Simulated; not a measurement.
## LaMgNi4: which magnetic order is lowest

Aim: find out whether LaMgNi4 carries moments, and which collinear order costs least.

Calculated with an electronic-structure code; PBEsol; plane-wave spin-polarised DFT, collinear, default PAW files, self-consistent single point.

### Step 1. Set-up

It takes space group F-43m (No. 216, cubic). The conventional cell has a = 7.073 Å, b = 7.073 Å, c = 7.073 Å, α = 90.00°, β = 90.00°, γ = 90.00°. La has 12 Ni at 2.94 Å and 4 Mg at 3.06 Å nearest. Mg has 12 Ni at 2.93 Å and 4 La at 3.06 Å nearest. Ni has 6 Ni at 2.47 to 2.54 Å and 3 Mg at 2.93 Å and 3 La at 2.94 Å nearest. Farther neighbours are not listed.

### Step 2. Start 1: ferro ++++

A self-consistent run from these starting moments shows which magnetic state they lead to.

All moments start parallel, the simplest order.

Input file input.yaml:

```yaml
crystal:
  lattice:
    - [0.0, 3.5366854507, 3.5366854507]
    - [3.5366854507, 0.0, 3.5366854507]
    - [3.5366854507, 3.5366854507, 0.0]
  atoms:
    - { symbol: La, position: [0.0, 0.0, 0.0] }
    - { symbol: Mg, position: [0.25, 0.25, 0.25] }
    - { symbol: Ni, position: [0.62321954, 0.62321954, 0.62321954], spin: 1.0 }
    - { symbol: Ni, position: [0.62321954, 0.62321954, 0.13034139], spin: 1.0 }
    - { symbol: Ni, position: [0.13034139, 0.62321954, 0.62321954], spin: 1.0 }
    - { symbol: Ni, position: [0.62321954, 0.13034139, 0.62321954], spin: 1.0 }
magnetization:
  spin_polarized: true
kpoints:
  mp_grid: { grid: [8, 8, 8] }
hamiltonian:
  xc: pbesol
scf:
  occupations: { method: fermi_dirac, width: 0.1 }
  lower_state_search: "off"
checkpoint:
  write: ground.run
  compress: false
  write_wavefunctions: false
  write_every: 100000
```

The run is started by

```sh
> dft run input.yaml --threads 4 --pin off --max-ram 8192MiB --backend cpu --events-out ev --progress --plain --runs-dir out
```

Numbers of over 12 decimals in the logs are rounded to 6 here.

What it wrote:

```text
Engine: dft, aarch64-unknown-linux-gnu
Pseudopotentials: kind: paw
Pseudopotential: La, paw, valence charge 11, recommended cutoff 420 eV (normal), La.paw
Pseudopotential: Mg, paw, valence charge 10, recommended cutoff 420 eV (normal), Mg.paw
Pseudopotential: Ni, paw, valence charge 18, recommended cutoff 420 eV (normal), Ni.paw
Functional definition: PBEsol
  exchange = pbesol_x
  correlation = pbesol_c
Crystal: 6 atoms, lattice volume = 88.475 Å³
Basis set: ecut = 420 eV, 1759 PW (Γ)
Bands: 59, of which v1, the nominal top of the filled ones, is band 47 counted from 1 (46 counted from 0)
Symmetry: 24 space group operations
Space group: F-43m (ITA 216), of the structure as read, at distance tolerance 4.5e-5 Å
Magnetic group: BNS 216.74 (UNI 1576), of the structure as read, at distance tolerance 4.5e-5 Å
k-points: 29 of 512 (time reversal used)
Non-local potential: La, projectors of the file, l = 0: 3, l = 1: 2, l = 2: 2, l = 3: 3
Non-local potential: Mg, projectors of the file, l = 0: 3, l = 1: 2, l = 2: 1
Non-local potential: Ni, projectors of the file, l = 0: 3, l = 1: 2, l = 2: 3, l = 3: 1
PAW form: soft (Blöchl's): semilocal exchange-correlation on the pseudo side does not see the compensation charge
PAW frozen core: La, regenerated for the run's functional, and the local potential with it (the file was generated under x = pbe(κ = 0.804, μ = 0.219515), c = pbe(β = 0.066725))
PAW frozen core: Mg, regenerated for the run's functional, and the local potential with it (the file was generated under x = pbe(κ = 0.804, μ = 0.219515), c = pbe(β = 0.066725))
PAW frozen core: Ni, regenerated for the run's functional, and the local potential with it (the file was generated under x = pbe(κ = 0.804, μ = 0.219515), c = pbe(β = 0.066725))
PAW one-centre angular grid: La, 590 points (default); XC on 64 Gauss nodes
PAW one-centre angular grid: Mg, 110 points (default); XC on 64 Gauss nodes
PAW one-centre angular grid: Ni, 590 points (default); XC on 64 Gauss nodes
Initial density: superposition of atomic densities (chi_scale 0.1, normalization cell, long waves kept (reshape's long-wave potential 0.00 eV rms))
Starting moments: Σ|m| = 4 μB on 4 of 6 sites
Initial wavefunctions: pseudopotential atomic-orbital guess
Functional: x = pbesol(κ = 0.804, μ = 0.123457), c = pbesol(β = 0.046)
iter 1 solved again at ethr=2.20e-3 eV; its pass at ethr=3.10e-3 eV (dr2=2.05e0 eV) is discarded
SCF iter   1: F=—  HF=-31295.398582 eV  |F-HF|=—  |Δ(HF+E_count)|=         —  Δρ=6.50e-2 (↑6.50e-2 ↓4.42e-2)  dr2=2.06e0  dr2_m=2.06e0  M=1.294 μB ∫|m|=1.948 μB  β_m=0.30  ethr=2.20e-3  ⟨swp⟩=1.0  Hψ=14097  notcnv=0
preconditioner: auto → Kerker (q_TF=auto, 2.751 Å⁻¹)  [metal: Δε(μ)=0.018 eV  Ē_g=6.256 eV  σ=0.100 eV  W_gap=0.04  n_scr=26 (ndim 8)  ℏωp=28.2 eV  f_vac=0.000  D(μ)=4.43/eV (n_scr^D=50)]
spin=Collinear: Kerker preconditioning applied to the charge; magnetization (m = ρ↑ − ρ↓) channel mixes plain (no charge-response kernel on spin).
SCF iter   2: F=—  HF=-31295.375943 eV  |F-HF|=—  |Δ(HF+E_count)|=   2.26e-2  Δρ=6.10e-2 (↑3.23e-2 ↓6.10e-2)  dr2=2.28e0  dr2_m=1.61e0  M=0.996 μB ∫|m|=1.589 μB  β_m=0.30  ethr=2.20e-3  ⟨swp⟩=2.3  Hψ=5449  notcnv=0  defer=1
SCF iter   3: F=—  HF=-31295.354765 eV  |F-HF|=—  |Δ(HF+E_count)|=   2.12e-2  Δρ=3.56e-2 (↑3.44e-2 ↓3.56e-2)  dr2=1.10e0  dr2_m=8.86e-1  M=0.958 μB ∫|m|=1.523 μB  β_m=0.30  ethr=2.20e-3  ⟨swp⟩=2.1  Hψ=4479  notcnv=0  defer=60
SCF iter   4: F=—  HF=-31294.899246 eV  |F-HF|=—  |Δ(HF+E_count)|=   4.56e-1  Δρ=3.12e-2 (↑3.12e-2 ↓2.19e-2)  dr2=9.11e-2  dr2_m=5.20e-1  M=0.912 μB ∫|m|=1.432 μB  β_m=0.30  ethr=1.18e-3  ⟨swp⟩=3.1  Hψ=6188  notcnv=0  defer=61
SCF iter   5: F=—  HF=-31294.967165 eV  |F-HF|=—  |Δ(HF+E_count)|=   6.79e-2  Δρ=2.21e-2 (↑2.21e-2 ↓2.03e-2)  dr2=2.23e-2  dr2_m=3.51e-1  M=0.828 μB ∫|m|=1.312 μB  β_m=0.30  ethr=9.80e-5  ⟨swp⟩=2.0  Hψ=6835  notcnv=0  defer=64
SCF iter   6: F=—  HF=-31295.024047 eV  |F-HF|=—  |Δ(HF+E_count)|=   5.69e-2  Δρ=2.09e-2 (↑2.09e-2 ↓1.23e-2)  dr2=6.80e-2  dr2_m=2.22e-1  M=0.779 μB ∫|m|=1.235 μB  β_m=0.30  ethr=2.39e-5  ⟨swp⟩=2.0  Hψ=6523  notcnv=0  defer=64
SCF iter   7: F=—  HF=-31295.032750 eV  |F-HF|=—  |Δ(HF+E_count)|=   8.70e-3  Δρ=1.54e-2 (↑1.54e-2 ↓1.32e-2)  dr2=6.30e-3  dr2_m=1.66e-1  M=0.707 μB ∫|m|=1.127 μB  β_m=0.30  ethr=2.39e-5  ⟨swp⟩=2.1  Hψ=4753  notcnv=0  defer=64
SCF iter   8: F=—  HF=-31295.040682 eV  |F-HF|=—  |Δ(HF+E_count)|=   7.93e-3  Δρ=1.38e-2 (↑1.12e-2 ↓1.38e-2)  dr2=4.17e-3  dr2_m=1.26e-1  M=0.643 μB ∫|m|=1.029 μB  β_m=0.30  ethr=6.78e-6  ⟨swp⟩=2.1  Hψ=5190  notcnv=0  defer=64
SCF iter   9: F=—  HF=-31295.049863 eV  |F-HF|=—  |Δ(HF+E_count)|=   9.18e-3  Δρ=1.19e-2 (↑9.70e-3 ↓1.19e-2)  dr2=3.49e-3  dr2_m=9.49e-2  M=0.589 μB ∫|m|=0.946 μB  β_m=0.30  ethr=4.48e-6  ⟨swp⟩=2.0  Hψ=4399  notcnv=0  defer=64
[...]
spin-set hold released at iteration 9 (site moments contracting): the magnetisation degrees of freedom join the quasi-Newton model from the next iteration; the mixer history was flushed
[...]
SCF iter  11: F=—  HF=-31295.078952 eV  |F-HF|=—  |Δ(HF+E_count)|=   2.33e-2  Δρ=1.18e-2 (↑1.10e-3 ↓1.18e-2)  dr2=9.15e-2  dr2_m=2.65e-2  M=0.361 μB ∫|m|=0.588 μB  β_m=0.53  ethr=1.92e-7  ⟨swp⟩=3.3  Hψ=8990  notcnv=0  defer=64
SCF iter  12: F=—  HF=-31295.076830 eV  |F-HF|=—  |Δ(HF+E_count)|=   2.12e-3  Δρ=4.05e-3 (↑4.05e-3 ↓8.39e-4)  dr2=6.97e-3  dr2_m=4.61e-3  M=0.192 μB ∫|m|=0.325 μB  β_m=0.82  ethr=1.92e-7  ⟨swp⟩=3.0  Hψ=8689  notcnv=0  defer=64
SCF iter  13: F=—  HF=-31295.079517 eV  |F-HF|=—  |Δ(HF+E_count)|=   2.69e-3  Δρ=2.72e-3 (↑2.72e-3 ↓1.06e-3)  dr2=8.77e-3  dr2_m=6.50e-4  M=0.079 μB ∫|m|=0.136 μB  β_m=0.91  ethr=1.92e-7  ⟨swp⟩=2.0  Hψ=6448  notcnv=0  defer=64
SCF iter  14: F=—  HF=-31295.079219 eV  |F-HF|=—  |Δ(HF+E_count)|=   2.98e-4  Δρ=3.01e-4 (↑1.42e-4 ↓3.01e-4)  dr2=1.05e-4  dr2_m=9.65e-6  M=0.010 μB ∫|m|=0.017 μB  β_m=0.96  ethr=1.92e-7  ⟨swp⟩=2.3  Hψ=6197  notcnv=0  defer=64
SCF iter  15: F=—  HF=-31295.079233 eV  |F-HF|=—  |Δ(HF+E_count)|=   1.45e-5  Δρ=2.87e-4 (↑1.40e-4 ↓2.87e-4)  dr2=1.10e-4  dr2_m=5.48e-6  M=0.007 μB ∫|m|=0.012 μB  β_m=0.98  ethr=1.12e-7  ⟨swp⟩=1.0  Hψ=3408  notcnv=0  defer=64
SCF iter  16: F=—  HF=-31295.079228 eV  |F-HF|=—  |Δ(HF+E_count)|=   5.60e-6  Δρ=2.49e-5 (↑2.49e-5 ↓1.98e-5)  dr2=1.20e-6  dr2_m=3.00e-8  M=0.000 μB ∫|m|=0.001 μB  β_m=0.99  ethr=1.12e-7  ⟨swp⟩=1.5  Hψ=3961  notcnv=0  defer=64
SCF iter  17: F=—  HF=-31295.079235 eV  |F-HF|=—  |Δ(HF+E_count)|=   7.70e-6  Δρ=8.19e-6 (↑4.92e-6 ↓8.19e-6)  dr2=1.07e-7  dr2_m=3.89e-9  M=-0.000 μB ∫|m|=0.000 μB  β_m=0.92  ethr=1.29e-9  ⟨swp⟩=2.0  Hψ=4753  notcnv=0  defer=64
iter 18 did not close the SCF: its close was put off for a magnetic moment that had not settled (scf_convergence_deferred on its scf_iter line)
SCF iter  18: F=-31295.079235 eV  HF=-31295.079235 eV  |F-HF|=7.93e-10  |Δ(HF+E_count)|=   1.43e-8  Δρ=9.16e-7 (↑6.42e-7 ↓9.16e-7)  dr2=1.15e-9  dr2_m=3.58e-10  M=-0.000 μB ∫|m|=0.000 μB  β_m=0.96  ethr=1.08e-10  ⟨swp⟩=2.7  Hψ=6838  notcnv=0
SCF iter  19: F=-31295.079235 eV  HF=-31295.079235 eV  |F-HF|=2.73e-10  |Δ(HF+E_count)|=  1.02e-10  Δρ=3.01e-7 (↑3.01e-7 ↓2.20e-7)  dr2=3.26e-10  dr2_m=2.95e-12  M=0.000 μB ∫|m|=0.000 μB  ethr=1.24e-12  ⟨swp⟩=2.0  Hψ=9488  notcnv=0
WARN: the starting moments were not kept: the SCF closed with an absolute magnetisation of 5.8e-6 μB, where they sum to 4 μB in size (4 sites). That is at most 0.1 of that sum. Measured as dr2_m measures the in/out step, that magnetisation stands 1.6e-11 eV from none, at or under the dr2_threshold of 1.0e-7 eV: it is no larger than a step whose dr2_m would equal this threshold. The system may hold no moment; this SCF [...]
SCF 1 converged in 19 iterations: F = -31295.079235 eV  dr2 = 3.26e-10
  greatest PAW one-centre occupation: 1.001 electrons in one spin orbital (limit 2), on the Ni atom at site 3 (counted from 0), in its partial waves of l = 1
SCF converged after 19 iterations
Magnetization: 0.0000 μB (46.5000 up, 46.5000 down)
Absolute magnetization: 0.0000 μB (∫|ρ↑−ρ↓|, with the PAW one-centre terms)
Spin contamination: 0.0000 ħ² per cell (⟨S²⟩ above its minimum at these occupations)
Per-site moments (μB) at R_I (Å): [(-2.3186157504723205e-7, 1.211240), (-1.0342096925038878e-8, 1.208108), (1.105173044219429e-6, 1.016892), (1.10517304435897e-6, 1.016892), (1.1051730444097296e-6, 1.016892), (1.105173044616601e-6, 1.016892)]
Free energy (F): -31295.079235 eV
Harris-Foulkes:  -31295.079235 eV  (|F-HF|=2.73e-10)
Internal energy: -31294.910618 eV  (E = F + TS)
E sigma→0 (E₀):  -31294.994927 eV
Entropy (-TS):   -0.168618 eV (-28.103 meV/atom)
Fermi energy:    14.802732 eV
--- Per-component energies (eV) ---
  E_band       = -1602.167977
  E_kinetic    = 1409.789113
  E_local      = -18705.416583  (includes V_loc(G=0)·N_el)
  E_nonlocal   = 2744.754084
  E_hartree    = 7885.658722
  E_xc         = -507.043585
  E_vxc        = -624.542270  (∫ρ·V_xc dr)
  E_paw        = -11996.351686  (= ΣΔE_a)
  E_vpaw       = -2198.073409  (= ΣTr[D̂ρ^β])
  E_aug_tail   = 0.001899  (compensation charges beyond the density's cutoff)
  E_ewald      = -12127.320108
  E_core_change = 1.017527  (= ΣΔE_core)
  E_smearing   = -0.168618  (= −TS)
  E_closure    = 0.000000  (closes the sum)
  Σ components = -31295.079235   (vs F -31295.079235, Δ=0.00e0)
```

Wall time 14 s (4 threads of Arm Neoverse V2, shared host); peak memory 0.53 GiB; 52 s of CPU time.

Reading the cycles: dr2 is the Hartree energy of the density residual (eV), the measure of convergence; HF is the Harris–Foulkes estimate of the energy, which meets the free energy F at convergence.

The site moment vanishes on all atoms.

The run ends non-magnetic by the rule used here (no moment over 0.15 μB; the largest is 0.000).

### Step 3. Start 2: antiferro ++−−

Opposed moments come next; the k mesh has the same density, so that energies compare.

input.yaml, the sections that differ from step 2:

```yaml
crystal:
  lattice:
    - [0.0, 3.5366854507, 3.5366854507]
    - [3.5366854507, 0.0, 3.5366854507]
    - [3.5366854507, 3.5366854507, 0.0]
  atoms:
    - { symbol: La, position: [0.0, 0.0, 0.0] }
    - { symbol: Mg, position: [0.25, 0.25, 0.25] }
    - { symbol: Ni, position: [0.62321954, 0.62321954, 0.62321954], spin: 1.0 }
    - { symbol: Ni, position: [0.62321954, 0.62321954, 0.13034139], spin: 1.0 }
    - { symbol: Ni, position: [0.13034139, 0.62321954, 0.62321954], spin: -1.0 }
    - { symbol: Ni, position: [0.62321954, 0.13034139, 0.62321954], spin: -1.0 }
# magnetization, kpoints, hamiltonian, scf, checkpoint: as in step 2
```

What it wrote:

```text
[...]
Crystal: 6 atoms, lattice volume = 88.475 Å³
Basis set: ecut = 420 eV, 1759 PW (Γ)
Bands: 59, of which v1, the nominal top of the filled ones, is band 47 counted from 1 (46 counted from 0)
Symmetry: 4 space group operations
[...]
k-points: 95 of 512 (time reversal used)
[...]
Starting moments: Σ|m| = 4 μB on 4 of 6 sites
Starting magnetic order: altermagnet, d-wave, planar spin-momentum locking; spin-degenerate planes through Γ normal to [1 -1 -1], [1 -1 1] of the run's lattice
[...]
SCF iter  19: F=-31295.079235 eV  HF=-31295.079235 eV  |F-HF|=5.45e-9  |Δ(HF+E_count)|=   2.91e-9  Δρ=1.37e-6 (↑1.37e-6 ↓1.35e-6)  dr2=5.29e-9  dr2_m=7.98e-11  M=0.000 μB ∫|m|=0.000 μB  ethr=8.89e-11  ⟨swp⟩=1.0  Hψ=22979  notcnv=0
[...]
SCF 1 converged in 19 iterations: F = -31295.079235 eV  dr2 = 5.29e-9
[...]
SCF converged after 19 iterations
Magnetization: 0.0000 μB (46.5000 up, 46.5000 down)
Absolute magnetization: 0.0000 μB (∫|ρ↑−ρ↓|, with the PAW one-centre terms)
[...]
Per-site moments (μB) at R_I (Å): [(-2.0931123927235548e-7, 1.211240), (-6.896627915737471e-8, 1.208108), (1.3290421508181876e-6, 1.016892), (1.3290421507333466e-6, 1.016892), (2.8055051701137787e-8, 1.016892), (2.805505177211141e-8, 1.016892)]
Free energy (F): -31295.079235 eV
[...]
Internal energy: -31294.910618 eV  (E = F + TS)
E sigma→0 (E₀):  -31294.994927 eV
Entropy (-TS):   -0.168618 eV (-28.103 meV/atom)
Fermi energy:    14.802727 eV
[...]
```

Wall time 44 s (4 threads); peak memory 0.92 GiB; 2.9 min of CPU time.

The site moment vanishes on all atoms.

The run ends non-magnetic by the rule used here (no moment over 0.15 μB; the largest is 0.000).

### Step 4. Summary of results

| Property | Result |
| --- | --- |
| lowest state found | non-magnetic |
| starts that kept a moment | 0 of 2 |

None of the 2 starts keeps a moment, so these runs find no magnetism at this level; orders in larger cells may still exist. The runs' energies spread over under 0.001 meV an atom.

Caveats: Only free energies at a smearing of 0.1 eV are compared; with states at the Fermi level the differences shift at zero width. Only 1 distinct end states were reached, which is no proof of the ground state: further patterns and wavevectors are not in the ranking. The cell is a computed entry of a database, at its computed volume; whether it is the phase that this substance takes at low temperature was not checked, so the results belong to this structure alone. The program's own search for lower states was off in the run that this rests on.

[Logs and program files are shortened in this print: banners, set-up blocks, solver, clock and traceback lines can be left out without a mark of their own.]

[Logs are printed without paths, hosts, clocks, repeated set-up lines and the standing remarks that a program may print on its own settings, such as how far it seeks lower states.]

[Hosts, paths, dates, database ids (printed as entryN), source tags and the programs' standing remarks are cut or masked in the printed files.]

[Where a cell is said to come from a database of computed structures, the database is the Materials Project.]
